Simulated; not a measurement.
# BaO (Fm-3m) as a reference phase

A reference phase for chemical potentials: BaO (Fm-3m).

Main program and level: unnamed code; plane-wave PAW DFT, PBEsol; relaxation of a reference phase for chemical potentials; PAW set soft_1.

**1. Set-up**

It takes space group Fm-3m (No. 225, cubic). The conventional cell has a = 5.581 Å, b = 5.581 Å, c = 5.581 Å, α = 90.00°, β = 90.00°, γ = 90.00°. Nearest to Ba lie 6 O at 2.79 Å. O has 6 Ba at 2.79 Å nearest. Farther neighbours and most contacts between anions are not listed.

**2. Reference phase**

Cell and atoms are relaxed together, until forces and stress fall under their thresholds.

pbesol/input.yaml reads:

```yaml
crystal:
  lattice:
    - [0.0, 2.7903917, 2.7903917]
    - [2.7903917, 0.0, 2.7903917]
    - [2.7903917, 2.7903917, 0.0]
  atoms:
    - { symbol: Ba, position: [0.0, 0.0, 0.0] }
    - { symbol: O, position: [0.5, 0.5, 0.5] }
basis:
  ecutwfc: 420
  xc_grid: 2
hamiltonian:
  xc: pbesol
  pseudopotentials: { kind: paw, paw: { folder: soft_1 }, xc_functional: pbe }
kpoints:
  mp_grid: { grid: [8, 8, 8] }
scf:
  occupations: { method: fermi_dirac, width: 0.01 }
  max_iter: 150
output:
  forces: true
  stress: true
relax:
  f_tol: 0.01
  max_steps: 60
  cell: {}
checkpoint:
  write: "../pbesol.run"
  compress: false
  write_wavefunctions: false
  write_every: 100000
```

Command:

```console
> dft run input.yaml --threads 4 --pin off --max-ram 15073MiB --backend cpu --events-out ev --progress --plain --runs-dir out
```

Numbers of over 12 decimals in the logs are rounded to 6 here.

The program printed:

```text
[... repeated set-up lines and file paths are left out, and long positions are rounded to six places ...]
Engine: dft, aarch64-unknown-linux-gnu
Pseudopotentials: kind: paw
Pseudopotential: Ba, paw, valence charge 10, recommended cutoff 420 eV (normal), soft_1/Ba.paw
Pseudopotential: O, paw, valence charge 6, recommended cutoff 420 eV (normal), soft_1/O.paw
Functional definition: PBEsol
  exchange = pbesol_x
  correlation = pbesol_c
Crystal: 2 atoms, lattice volume = 43.454 Å³
Basis set: ecut = 420 eV, 869 PW (Γ), exchange–correlation on 54×54×54 points (8 copies of the dense FFT grid, shifted against one another)
Bands: 12, of which v1, the nominal top of the filled ones, is band 8 counted from 1 (7 counted from 0)
Symmetry: 48 space group operations
Space group: Fm-3m (ITA 225), of the structure as read, at distance tolerance 3.5e-5 Å
k-points: 29 of 512
Non-local potential: Ba, projectors of the file, l = 0: 3, l = 1: 2, l = 2: 2, l = 3: 2
Non-local potential: O, projectors of the file, l = 0: 2, l = 1: 2, l = 2: 1
PAW form: soft (Blöchl's): semilocal exchange-correlation on the pseudo side does not see the compensation charge
PAW frozen core: Ba, regenerated for the run's functional, and the local potential with it (the file was generated under x = pbe(κ = 0.804, μ = 0.219515), c = pbe(β = 0.066725))
PAW frozen core: O, regenerated for the run's functional, and the local potential with it (the file was generated under x = pbe(κ = 0.804, μ = 0.219515), c = pbe(β = 0.066725))
PAW one-centre angular grid: Ba, 194 points (default); XC on 64 Gauss nodes
PAW one-centre angular grid: O, 110 points (default); XC on 64 Gauss nodes
Initial density: superposition of atomic densities (chi_scale 0.1, normalization cell, long waves kept (reshape's long-wave potential 0.00 eV rms))
Initial wavefunctions: pseudopotential atomic-orbital guess
Functional: x = pbesol(κ = 0.804, μ = 0.123457), c = pbesol(β = 0.046)
SCF iter   1: F=—  HF=-6427.042245 eV  |F-HF|=—  |Δ(HF+E_count)|=         —  Δρ=1.12e-1  dr2=4.88e0  ethr=3.10e-3  ⟨swp⟩=8.4  Hψ=2852  notcnv=0
preconditioner: auto → none  [insulator: Δε(μ)=0.628 eV  Ē_g=12.631 eV  σ=0.010 eV  W_gap=1.00  n_scr=14 (ndim 8)  ℏωp=21.1 eV  f_vac=0.000  D(μ)=0.00/eV (n_scr^D=0)  ε∞_Penn≈3.8]
SCF iter   2: F=—  HF=-6426.188939 eV  |F-HF|=—  |Δ(HF+E_count)|=   8.53e-1  Δρ=1.81e-2  dr2=1.10e-1  ethr=3.10e-3  ⟨swp⟩=3.0  Hψ=967  notcnv=0
SCF iter   3: F=—  HF=-6426.207924 eV  |F-HF|=—  |Δ(HF+E_count)|=   1.90e-2  Δρ=5.00e-3  dr2=1.06e-2  ethr=6.90e-4  ⟨swp⟩=2.0  Hψ=542  notcnv=0
SCF iter   4: F=—  HF=-6426.216123 eV  |F-HF|=—  |Δ(HF+E_count)|=   8.20e-3  Δρ=7.17e-4  dr2=3.85e-4  ethr=6.62e-5  ⟨swp⟩=3.1  Hψ=647  notcnv=0
SCF iter   5: F=—  HF=-6426.216181 eV  |F-HF|=—  |Δ(HF+E_count)|=   5.82e-5  Δρ=2.15e-4  dr2=3.50e-5  ethr=2.41e-6  ⟨swp⟩=2.7  Hψ=589  notcnv=0
SCF iter   6: F=—  HF=-6426.216179 eV  |F-HF|=—  |Δ(HF+E_count)|=   2.34e-6  Δρ=6.22e-5  dr2=3.00e-6  ethr=2.19e-7  ⟨swp⟩=2.0  Hψ=438  notcnv=0
SCF iter   7: F=—  HF=-6426.216178 eV  |F-HF|=—  |Δ(HF+E_count)|=   4.63e-7  Δρ=1.38e-5  dr2=1.39e-7  ethr=1.87e-8  ⟨swp⟩=2.2  Hψ=449  notcnv=0
SCF iter   8: F=-6426.216178 eV  HF=-6426.216178 eV  |F-HF|=9.64e-11  |Δ(HF+E_count)|=   2.41e-8  Δρ=7.94e-7  dr2=2.02e-10  ethr=6.25e-10  ⟨swp⟩=3.9  Hψ=1008  notcnv=0
SCF 1 converged in 8 iterations: F = -6426.216178 eV  dr2 = 2.02e-10
  greatest PAW one-centre occupation: 0.956 electrons in one spin orbital (limit 2), on the Ba atom at site 0 (counted from 0), in its partial waves of l = 0
relax step   1: F+E_penalty+E_count = -6426.21617823 eV  Δ(F+E_penalty+E_count) = +0.000e0 eV  max|allowed force component| = 1.796e-29 eV/Å  Δτ_max = 0.0000 Å  P = -3.404 GPa  Ω = 43.454 Å³  (8 SCF iters, dr2 threshold 1.00e-7 eV, accepted)
[... the SCF cycles and remarks between the steps are left out from here to the last step ...]
relax step   2: F+E_penalty+E_count = -6426.14194854 eV  Δ(F+E_penalty+E_count) = +7.423e-2 eV  max|allowed force component| = 9.105e-30 eV/Å  Δτ_max = 0.0000 Å  P = +9.617 GPa  Ω = 37.550 Å³  energy of the carried Pulay correction = +9.449e-3 eV  (6 SCF iters, dr2 threshold 2.00e-7 eV, rejected (line search))
relax step   3: F+E_penalty+E_count = -6426.24074071 eV  Δ(F+E_penalty+E_count) = -2.456e-2 eV  max|allowed force component| = 1.149e-29 eV/Å  Δτ_max = 0.0000 Å  P = -0.595 GPa  Ω = 41.739 Å³  energy of the carried Pulay correction = +2.609e-3 eV  (7 SCF iters, accepted)
relax step   4: F+E_penalty+E_count = -6426.24187206 eV  Δ(F+E_penalty+E_count) = -1.131e-3 eV  max|allowed force component| = 7.083e-30 eV/Å  Δτ_max = 0.0000 Å  P = +0.051 GPa  Ω = 41.393 Å³  energy of the carried Pulay correction = +3.149e-3 eV  (6 SCF iters, dr2 threshold 2.00e-7 eV, accepted)
relax step   5: F+E_penalty+E_count = -6426.24183584 eV  Δ(F+E_penalty+E_count) = +3.622e-5 eV  max|allowed force component| = 4.076e-29 eV/Å  Δτ_max = 0.0000 Å  P = +0.002 GPa  Ω = 41.419 Å³  energy of the carried Pulay correction = +3.108e-3 eV  (7 SCF iters, dr2 threshold 6.59e-9 eV, accepted)
relax step   6: F+E_penalty+E_count = -6426.23931201 eV  Δ(F+E_penalty+E_count) = +2.524e-3 eV  max|allowed force component| = 3.432e-29 eV/Å  Δτ_max = 0.0000 Å  P = -0.093 GPa  Ω = 41.419 Å³  stress off target by 9.30e-2 GPa  SCF on the basis re-selected at this cell (its energy is not comparable with the rows above)  (6 SCF iters)
relax step   7: F+E_penalty+E_count = -6426.23940268 eV  Δ(F+E_penalty+E_count) = -9.068e-5 eV  max|allowed force component| = 3.445e-29 eV/Å  Δτ_max = 0.0000 Å  P = -0.000 GPa  Ω = 41.370 Å³  energy of the carried Pulay correction = +7.647e-5 eV  (6 SCF iters, dr2 threshold 2.16e-8 eV, accepted)
iter 1 solved again at ethr=4.11e-6 eV; its pass at ethr=3.10e-3 eV (dr2=6.58e-4 eV) is discarded
SCF iter   1: F=—  HF=-6426.239293 eV  |F-HF|=—  |Δ(HF+E_count)|=         —  Δρ=8.72e-6  dr2=8.82e-9  ethr=4.11e-6  ⟨swp⟩=2.4  Hψ=3537  notcnv=0
eigensolver tolerance schedule: the retry pair's looser diagonalisation over-reported the residual by 74553.75 of it (diagonalisation noise at an unbounded share of the residual, at the tolerance the schedule requests for it); [...]
SCF iter   2: F=—  HF=-6426.239296 eV  |F-HF|=—  |Δ(HF+E_count)|=   2.97e-6  Δρ=5.86e-6  dr2=5.76e-9  ethr=5.51e-11  ⟨swp⟩=3.1  Hψ=796  notcnv=0
SCF iter   3: F=—  HF=-6426.239296 eV  |F-HF|=—  |Δ(HF+E_count)|=  5.63e-10  Δρ=3.38e-6  dr2=1.19e-9  ethr=3.60e-11  ⟨swp⟩=2.0  Hψ=537  notcnv=0
SCF iter   4: F=—  HF=-6426.239296 eV  |F-HF|=—  |Δ(HF+E_count)|=  6.47e-10  Δρ=4.48e-7  dr2=6.23e-11  ethr=7.41e-12  ⟨swp⟩=2.0  Hψ=580  notcnv=0
SCF iter   5: F=—  HF=-6426.239296 eV  |F-HF|=—  |Δ(HF+E_count)|=  9.09e-12  Δρ=2.95e-7  dr2=2.87e-11  ethr=1.00e-12  ⟨swp⟩=1.0  Hψ=348  notcnv=0
SCF iter   6: F=-6426.239296 eV  HF=-6426.239296 eV  |F-HF|=3.64e-12  |Δ(HF+E_count)|=  1.00e-11  Δρ=9.85e-8  dr2=2.85e-12  ethr=1.00e-12  ⟨swp⟩=5.0  Hψ=1298  notcnv=0
SCF 8 converged in 6 iterations: F = -6426.239296 eV  dr2 = 2.85e-12
relax step   8: F+E_penalty+E_count = -6426.23929598 eV  Δ(F+E_penalty+E_count) = +1.067e-4 eV  max|allowed force component| = 2.603e-29 eV/Å  Δτ_max = 0.0000 Å  P = -0.002 GPa  Ω = 41.370 Å³  stress off target by 2.06e-3 GPa  SCF on the basis re-selected at this cell (its energy is not comparable with the rows above)  (6 SCF iters)
basis re-selected at this cell: Δ(F+E_penalty+E_count) = +1.067e-4 eV, ΔP = -0.002 GPa vs the last step (what re-selecting the basis moved, of the pressure what is left beyond the Pulay correction that the steps carried, after the strain that the cell walked [...]
SCF converged after 6 iterations
Free energy (F): -6426.239296 eV
Harris-Foulkes:  -6426.239296 eV  (|F-HF|=3.64e-12)
Internal energy: -6426.239296 eV  (E = F + TS)
E sigma→0 (E₀):  -6426.239296 eV
Fermi energy:    9.715670 eV
--- Per-component energies (eV) ---
  E_band       = -11.394723
  E_kinetic    = 328.564239
  E_local      = -574.276276  (includes V_loc(G=0)·N_el)
  E_nonlocal   = 147.244495
  E_hartree    = 196.628170
  E_xc         = -268.824006
  E_vxc        = -220.978614  (∫ρ·V_xc dr)
  E_paw        = -5266.549240  (= ΣΔE_a)
  E_vpaw       = -85.205651  (= ΣTr[D̂ρ^β])
  E_aug_tail   = 0.000749  (compensation charges beyond the density's cutoff)
  E_ewald      = -989.214152
  E_core_change = 0.186725  (= ΣΔE_core)
  E_smearing   = -0.000000  (= −TS)
  E_closure    = 0.000000  (closes the sum)
  Σ components = -6426.239296   (vs F -6426.239296, Δ=0.00e0)
--- Forces (eV/Å), atoms counted from 1 ---
  atom   1  Ba    -0.00000000     0.00000000     0.00000000
  atom   2  O      0.00000000    -0.00000000     0.00000000
  max |Σ_I F_I| component: 4.89e-29 eV/Å
--- Stress (GPa, compression-positive) ---
       -0.002062      -0.000000      -0.000000
       -0.000000      -0.002062      -0.000000
       -0.000000      -0.000000      -0.002062
  P = ⅓ Tr σ = -0.0021 GPa (-0.021 kbar)
--- Relaxed structure (6 steps of the walk, 5 accepted, 2 SCFs on fresh bases) ---
  F+E_penalty+E_count = -6426.23929598 eV   max|allowed force component| = 2.603e-29 eV/Å   (the final SCF, on the basis selected at the relaxed cell)
  cell:  # Å, volume = 41.3697 Å³
    - [0, 2.745054, 2.745054]
    - [2.745054, 0, 2.745054]
    - [2.745054, 2.745054, 0]
  atoms:
    - { symbol: Ba, position: [0, 0, 0] }
    - { symbol: O, position: [0.500000, 0.500000, 0.500000] }
```

Run time: 3 s. Hardware: 4 threads of Arm Neoverse V1, shared host; peak memory 0.32 GiB; 9.4 s of CPU time.

The steps of the relaxation:

```tsv
step	energy less that of the first step (eV)	largest force component (eV/Å)	pressure (GPa)	volume (Å³)
1	0.0000	0.0000	-3.40	43.45
2	0.0742	0.0000	9.62	37.55
3	-0.0246	0.0000	-0.59	41.74
4	-0.0257	0.0000	0.05	41.39
5	-0.0257	0.0000	0.00	41.42
6	-0.0231	0.0000	-0.09	41.42
7	-0.0232	0.0000	0.00	41.37
8*	-0.0231	0.0000	0.00	41.37
```

Relaxation steps marked * repeat the geometry before them on a plane-wave basis chosen anew for their cell, so energy and pressure can jump there. The log counts 2 steps on a newly chosen plane-wave basis, not all of them marked here; energy and pressure can jump at such steps. Relaxation step 2 was tried and not accepted.

The run keeps the 48 symmetry operations that it works with, so distortions that break them were not tested.

```tsv
conventional cell, symmetrised	before	after	change
a (Å)	5.581	5.490	-1.6 %
b (Å)	5.581	5.490	-1.6 %
c (Å)	5.581	5.490	-1.6 %
volume (Å³/atom)	21.73	20.68	-4.8 %
```

The relaxed structure:

```
Ba O
1.0
     0.00000    2.74505    2.74505
     2.74505    0.00000    2.74505
     2.74505    2.74505    0.00000
Ba O
1 1
Direct
  0.00000 0.00000 0.00000
  0.50000 0.50000 0.50000
```

This step gave:

```yaml
energy_per_atom_on_the_program_s_zero: -3213.1196 eV
```

The relaxation ends with a pressure of 0.00 GPa.

**3. What came out**

* formation energy from Ba (bcc) and O (O2 molecule): -2.595 eV/atom
* volume per atom, start and end: 21.73 and 20.68 Å³
* cell vectors at the end, lengths: 3.882, 3.882, 3.882 Å

**Reading.** The cell shrank by 4.8 % in volume. The energy per atom is on the program's own zero and has a meaning only in differences between runs alike.

[Logs are printed without paths, hosts, clocks, repeated set-up lines and the standing remarks that a program may print on its own settings, such as how far it seeks lower states.]

[Elemental Th, Pa, Ac and Ra were run at their measured lattice, without relaxation.]

[Hosts, paths, dates, database ids (printed as entryN), source tags and the programs' standing remarks are cut or masked in the printed files.]
